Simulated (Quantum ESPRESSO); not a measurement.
# ZrN (Fm-3m): phonons by level of theory, part 3 of 3

Wanted: the same phonon run on ZrN (Fm-3m) at several levels.

Quantum ESPRESSO 7.5; DFT LDA, scalar-relativistic, plane waves, PseudoDojo norm-conserving pseudopotentials.

So far, highest optical zone-centre mode (no LO-TO term) (cm⁻¹): step 6 (zone-centre analysis) 514; step 10 (PBE PseudoDojo norm-conserving, cell volume +4.7 %) 477.

**12. Relaxation, PBEsol, PseudoDojo NC**

The potential files change with the level, under the same file names as before.

This step: DFT PBEsol, scalar-relativistic, plane waves, PseudoDojo norm-conserving pseudopotentials (Quantum ESPRESSO 7.5).

File relax.in:

```
 &control
    calculation='vc-relax',
    prefix='x',
    outdir='./tmp',
    pseudo_dir='./pseudo',
    tprnfor=.true.,
    tstress=.true.,
    forc_conv_thr=2.0d-05,
    etot_conv_thr=1.0d-07,
    nstep=40,
 /
 &system
    ibrav=0,
    nat=2,
    ntyp=2,
    ecutwfc=101,
    occupations='smearing',
    smearing='mv',
    degauss=0.02,
 /
 &electrons
    conv_thr=1.0d-11,
    mixing_beta=0.7,
    electron_maxstep=100,
 /
 &ions
 /
 &cell
    press_conv_thr=0.2,
 /
ATOMIC_SPECIES
 Zr     91.2240  Zr.upf
 N      14.0070  N.upf
CELL_PARAMETERS angstrom
     0.000000000    2.263249783    2.263249783
     2.263249783    0.000000000    2.263249783
     2.263249783    2.263249783    0.000000000
ATOMIC_POSITIONS crystal
 Zr     0.500000000   0.500000000   0.500000000
 N      0.000000000   0.000000000   0.000000000
K_POINTS automatic
 14 14 14 0 0 0
```

Run with:

```console
OMP_NUM_THREADS=1 mpirun -n 4 pw.x -nk 4 -in relax.in > relax.out
```

Output:

```text
[banners, grids, parts of the stress and lines that vanish by symmetry left out]
[banner, memory and clock lines left out]
Program PWSCF v.7.5

[...]
kinetic-energy cutoff     =     101.0000  Ry
     charge density cutoff     =     404.0000  Ry
     scf convergence threshold =      1.0E-11
[...]
energy convergence thresh.=      1.0E-07
     force convergence thresh. =      2.0E-05
     press convergence thresh. =      2.0E-01
     Exchange-correlation= PBESOL
                           (   1   4  10   8   0   0   0)
[...]
48 Sym. Ops., with inversion, found
[...]
number of k points=   104  Marzari-Vanderbilt smearing, width (Ry)=  0.0200
[...]
End of self-consistent calculation
[...]
the Fermi energy is    18.3933 ev
!    total energy              =    -122.14981071 Ry
[...]
press convergence thresh. =      2.0E-01
     Exchange-correlation= PBESOL
                           (   1   4  10   8   0   0   0)
[...]
48 Sym. Ops., with inversion, found
[...]
number of k points=   104  Marzari-Vanderbilt smearing, width (Ry)=  0.0200
[...]
c_bands:  1 eigenvalues not converged
     c_bands:  1 eigenvalues not converged
[...]
End of self-consistent calculation
[...]
the Fermi energy is    18.0432 ev
!    total energy              =    -122.15029905 Ry
[...]
convergence has been achieved in  17 iterations
[...]
atom    1 type  1   force =     0.00000000    0.00000000    0.00000000
     atom    2 type  2   force =    -0.00000000    0.00000000    0.00000000
     Total force =     0.000000     Total SCF correction =     0.000000
[...]
total   stress  (Ry/bohr**3)                   (kbar)     P=        0.01
[...]
XML data file, charge density, pseudopotentials, collected wavefunctions
```

Wall time 3.3 min (4 MPI ranks of Intel Xeon at 2.50GHz (Skylake/Cascade Lake), shared host).

The steps of the relaxation:

```csv
step,energy less that of the first step (eV),largest force (eV/Å),pressure (GPa),volume (Å³)
1,0.0000,0.0000,5.07,23.19
2,-0.0055,0.0000,-2.00,23.79
3,-0.0066,0.0000,-0.06,23.62
4,-0.0066,0.0000,0.00,23.61
5,-0.0066,0.0000,0.00,23.61
```

| conventional cell, symmetrised | before | after | change |
| --- | --- | --- | --- |
| a (Å) | 4.526 | 4.554 | +0.6 % |
| b (Å) | 4.526 | 4.554 | +0.6 % |
| c (Å) | 4.526 | 4.554 | +0.6 % |
| volume (Å³/atom) | 11.59 | 11.81 | +1.8 % |

Final coordinates:

```
CELL_PARAMETERS angstrom
0.00000 2.27698 2.27698
2.27698 0.00000 2.27698
2.27698 2.27698 0.00000
ATOMIC_POSITIONS crystal
Zr 0.50000 0.50000 0.50000
N 0.00000 0.00000 0.00000
```

This step gave:

```
volume per atom : 11.81 Å³
pressure        : 0.001 GPa
```

The volume changes by +1.8 % from the cell with which this run began.

**13. Self-consistent run for the response, PBEsol, PseudoDojo NC**

File scf.in:

```
 &control
    calculation='scf',
    prefix='x',
    outdir='./tmp',
    pseudo_dir='./pseudo',
    tprnfor=.true.,
    tstress=.true.,
 /
 &system
    ibrav=0,
    nat=2,
    ntyp=2,
    ecutwfc=84.0,
    occupations='smearing',
    smearing='mv',
    degauss=0.02,
 /
 &electrons
    conv_thr=1.0d-12,
    mixing_beta=0.7,
    electron_maxstep=100,
 /
ATOMIC_SPECIES
 Zr     91.2240  Zr.upf
 N      14.0070  N.upf
CELL_PARAMETERS angstrom
     0.000000000    2.276984949    2.276984949
     2.276984949    0.000000000    2.276984949
     2.276984949    2.276984949    0.000000000
ATOMIC_POSITIONS crystal
 Zr     0.500000000   0.500000000   0.500000000
 N      0.000000000   0.000000000   0.000000000
K_POINTS automatic
 14 14 14 0 0 0
```

Run with:

```console
OMP_NUM_THREADS=1 mpirun -n 4 pw.x -nk 4 -in scf.in > scf.out
```

Output:

```text
[banners, grids, parts of the stress and lines that vanish by symmetry left out]
[banner, memory and clock lines left out]
Program PWSCF v.7.5

[...]
kinetic-energy cutoff     =      84.0000  Ry
     charge density cutoff     =     336.0000  Ry
     scf convergence threshold =      1.0E-12
[...]
Exchange-correlation= PBESOL
                           (   1   4  10   8   0   0   0)
[...]
48 Sym. Ops., with inversion, found
[...]
number of k points=   104  Marzari-Vanderbilt smearing, width (Ry)=  0.0200
[...]
End of self-consistent calculation
[...]
the Fermi energy is    18.0432 ev
!    total energy              =    -122.15027209 Ry
[...]
convergence has been achieved in  15 iterations
[...]
atom    1 type  1   force =    -0.00000000   -0.00000000    0.00000000
     atom    2 type  2   force =     0.00000000    0.00000000   -0.00000000
     Total force =     0.000000     Total SCF correction =     0.000000
[...]
total   stress  (Ry/bohr**3)                   (kbar)     P=       -0.00
[...]
XML data file, charge density, pseudopotentials, collected wavefunctions
```

The job ended after 37 s (4 MPI ranks).

Numbers from this step:

| Item | Value |
| --- | --- |
| pressure | 0 GPa |

**14. Zone-centre response, PBEsol, PseudoDojo NC**

It starts from a fresh copy of the ground state of step 13.

File ph.in:

```
phonons
 &inputph
    prefix='x',
    outdir='./tmp',
    fildyn='g.dyn',
    tr2_ph=1.0d-18,
    alpha_mix(1)=0.4,
    nmix_ph=8,
 /
0.000000000000 0.000000000000 0.000000000000
```

Run with:

```console
OMP_NUM_THREADS=1 mpirun -n 4 ph.x -nk 4 -in ph.in > ph.out
```

Output:

```text
[banners, grids, parts of the stress and lines that vanish by symmetry left out]
[banner, memory and clock lines left out]
Program PHONON v.7.5

[...]
Exchange-correlation= PBESOL
                           (   1   4  10   8   0   0   0)
[...]
kinetic-energy cut-off    =      84.0000  Ry
     charge density cut-off    =     336.0000  Ry
     convergence threshold     =      1.0E-18
[...]
Exchange-correlation= PBESOL
                           (   1   4  10   8   0   0   0)
[...]
q = (   0.0000000   0.0000000   0.0000000 )
     49 Sym.Ops. (with q -> -q+G )
     G cutoff =  315.1575  (  16529 G-vectors)     FFT grid: ( 36, 36, 36)
     number of k points=   104  Marzari-Vanderbilt smearing, width (Ry)=  0.0200
[...]
Mode symmetry, O_h (m-3m)  point group:
[...]
Representation #   1 modes #   1   2   3
[...]
End of self-consistent calculation
     Convergence has been achieved
     Representation #   2 modes #   4   5   6
[...]
End of self-consistent calculation
     Convergence has been achieved
[...]
q = (    0.000000000   0.000000000   0.000000000 )
[...]
freq (    1) =      -0.380717 [THz] =     -12.699356 [cm-1]
     freq (    2) =      -0.380717 [THz] =     -12.699356 [cm-1]
     freq (    3) =      -0.380717 [THz] =     -12.699356 [cm-1]
     freq (    4) =      14.993729 [THz] =     500.136965 [cm-1]
     freq (    5) =      14.993729 [THz] =     500.136965 [cm-1]
     freq (    6) =      14.993729 [THz] =     500.136965 [cm-1]
[...]
Mode symmetry, O_h (m-3m)  point group:
     freq (   1-   3) =        -12.7  [cm-1]   --> T_1u G_15  G_4- I
     freq (   4-   6) =        500.1  [cm-1]   --> T_1u G_15  G_4- I
```

The job ended after 5.2 min (4 MPI ranks; 20 min of CPU time).

This step gave:

```yaml
largest_acoustic_frequency_at_the_zone_centre_before_the_sum_rule: -12.7 cm⁻¹
highest_optical_zone_centre_mode_no_lo_to_term: 500.1 cm⁻¹
lowest_optical_zone_centre_mode: 500.1 cm⁻¹
```

The acoustic modes at Γ come out as far as 12.7 cm⁻¹ from zero, where they should vanish, a sizeable error of basis and grid or of the response kernel of this functional.

**15. Zone-centre analysis, PBEsol, PseudoDojo NC**

File dynmat.in:

```
 &input
    fildyn='g.dyn',
    asr='simple',
    fileig='dynmat.eig',
 /
```

Run with:

```console
dynmat.x -in dynmat.in > dynmat.out
```

Output:

```text
[banner, memory and clock lines left out]
Program DYNMAT v.7.5

     Reading Dynamical Matrix from file g.dyn
     ...Force constants read
     ...epsilon and Z* not read (not found on file)
     A direction for q was not specified:TO-LO splitting will be absent

     Polarizability (A^3 units)
     multiply by 1.000000 for Clausius-Mossotti correction
         0.000000    0.000000    0.000000
         0.000000    0.000000    0.000000
         0.000000    0.000000    0.000000

     IR activities are in (D/A)^2/amu units

# mode   [cm-1]    [THz]      IR
    1     -0.00   -0.0000    0.0000
    2      0.00    0.0000    0.0000
    3      0.00    0.0000    0.0000
    4    500.94   15.0177    0.0000
    5    500.94   15.0177    0.0000
    6    500.94   15.0177    0.0000
```

The job ended after 0.81 s (1 thread).

This step gave:

* highest optical zone-centre mode (no LO-TO term): 500.9 cm⁻¹
* lowest optical zone-centre mode: 500.9 cm⁻¹

Unit eigenvectors of the mass-weighted matrix after the sum rule; no LO-TO term. The modes at Γ (shares of kinetic energy by element, %):

| mode | frequency (cm⁻¹) | symmetry | Zr % | N % |
| --- | --- | --- | --- | --- |
| 1 | 0.0 | acoustic | 87 | 13 |
| 2 | 0.0 | acoustic | 87 | 13 |
| 3 | 0.0 | acoustic | 87 | 13 |
| 4 | 500.9 | T1u | 13 | 87 |
| 5 | 500.9 | T1u | 13 | 87 |
| 6 | 500.9 | T1u | 13 | 87 |

With PBEsol and PseudoDojo NC the highest optical mode lies at 501 cm⁻¹, -2.5 % from the first level, in a cell 1.8 % larger.

**16. Check by a frozen phonon, PBEsol, PseudoDojo NC**

The atoms are moved along one mode, by 0.015 Å at most in any Cartesian component, and the restoring forces give its frequency without the response code: a check of the response kernel of this functional.

File frozen.in:

```
 &control
    calculation='scf',
    prefix='x',
    outdir='./tmp',
    pseudo_dir='./pseudo',
    tprnfor=.true.,
 /
 &system
    ibrav=0,
    nat=2,
    ntyp=2,
    ecutwfc=84.0,
    occupations='smearing',
    smearing='mv',
    degauss=0.02,
 /
 &electrons
    conv_thr=1.0d-11,
    mixing_beta=0.7,
    electron_maxstep=100,
 /
ATOMIC_SPECIES
 Zr     91.2240  Zr.upf
 N      14.0070  N.upf
CELL_PARAMETERS angstrom
     0.000000000    2.276984949    2.276984949
     2.276984949    0.000000000    2.276984949
     2.276984949    2.276984949    0.000000000
ATOMIC_POSITIONS crystal
 Zr     0.499366029   0.500633971   0.499622306
 N      0.004128510  -0.004128510   0.002459149
K_POINTS automatic
 14 14 14 0 0 0
```

Run with:

```console
OMP_NUM_THREADS=1 mpirun -n 4 pw.x -nk 4 -in frozen.in > frozen.out
```

Output:

```text
[banners, grids, parts of the stress and lines that vanish by symmetry left out]
[banner, memory and clock lines left out]
Program PWSCF v.7.5

[...]
kinetic-energy cutoff     =      84.0000  Ry
     charge density cutoff     =     336.0000  Ry
     scf convergence threshold =      1.0E-11
[...]
Exchange-correlation= PBESOL
                           (   1   4  10   8   0   0   0)
[...]
2 Sym. Ops. (no inversion) found
[...]
number of k points=   744  Marzari-Vanderbilt smearing, width (Ry)=  0.0200
[...]
End of self-consistent calculation
[...]
the Fermi energy is    18.0430 ev
!    total energy              =    -122.15014089 Ry
[...]
convergence has been achieved in  17 iterations
[...]
atom    1 type  1   force =    -0.00190903    0.00754077    0.00000000
     atom    2 type  2   force =     0.00190903   -0.00754077   -0.00000000
     Total force =     0.011001     Total SCF correction =     0.000000

     XML data file, charge density, pseudopotentials, collected wavefunctions
```

The job ended after 3.9 min (4 MPI ranks).

Numbers from this step:

```
frequency from the forces      : 500.9 cm⁻¹
frequency from linear response : 500.9 cm⁻¹
```

The forces give 500.9 cm⁻¹ against 500.9 cm⁻¹ from linear response after the sum rule and 500.1 cm⁻¹ before it.

**17. All levels side by side**

Simple sum rule. Levels:

| functional | potentials | ecutwfc (Ry) | k mesh | volume (Å³/atom) | pressure (GPa) | gap (eV) | optical mode 1 (cm⁻¹) | optical mode 2 (cm⁻¹) | optical mode 3 (cm⁻¹) | mean ε∞ | CPU time (s) |
| --- | --- | --- | --- | --- | --- | --- | --- | --- | --- | --- | --- |
| LDA | PseudoDojo norm-conserving | 84 | 14x14x14 | 11.59 | 0 | 0 | 513.9 | 513.9 | 513.9 | – | 1326 |
| PBE | PseudoDojo norm-conserving | 84 | 14x14x14 | 12.14 | 0 | 0 | 477.1 | 477.1 | 477.1 | – | 1333 |
| PBEsol | PseudoDojo norm-conserving | 84 | 14x14x14 | 11.8 | 0 | 0 | 500.9 | 500.9 | 500.9 | – | 1352 |

**18. Summary of results**

```json
{
  "space group after relaxation": "Fm-3m",
  "volume per atom": "11.6 Å³",
  "highest optical zone-centre mode (no LO-TO term)": "513.9 cm⁻¹",
  "imaginary optical modes at the zone centre, first level (no q mesh in this session)": "none",
  "highest listed optical mode, LDA with PseudoDojo NC": "513.9 cm⁻¹",
  "highest listed optical mode, PBE with PseudoDojo NC": "477.1 cm⁻¹",
  "highest listed optical mode, PBEsol with PseudoDojo NC": "500.9 cm⁻¹"
}
```

In words: Counted from their means, the levels span 4.6 % in volume and 7.4 % in the highest listed mode. Levels with a larger cell give a softer mode. At the LDA level the optical modes of ZrN (Fm-3m) at the zone centre lie at 514 cm⁻¹. These are harmonic frequencies at zero temperature: anharmonic shifts and linewidths and thermal expansion are left out. In a metal the frequencies hang on the k mesh and the smearing, most of all near Kohn anomalies. The runs are without spin polarisation, although the cell has an odd electron count or an open d or f shell, so a magnetic state was not tested.

[Host names and launcher messages were left out of these logs when they were recorded.]

[Logs are printed without paths, hosts, clocks, repeated set-up lines and the standing remarks that a program may print on its own settings, such as how far it seeks lower states.]

[Hosts, paths, dates, database ids (printed as entryN), source tags and the programs' standing remarks are cut or masked in the printed files.]
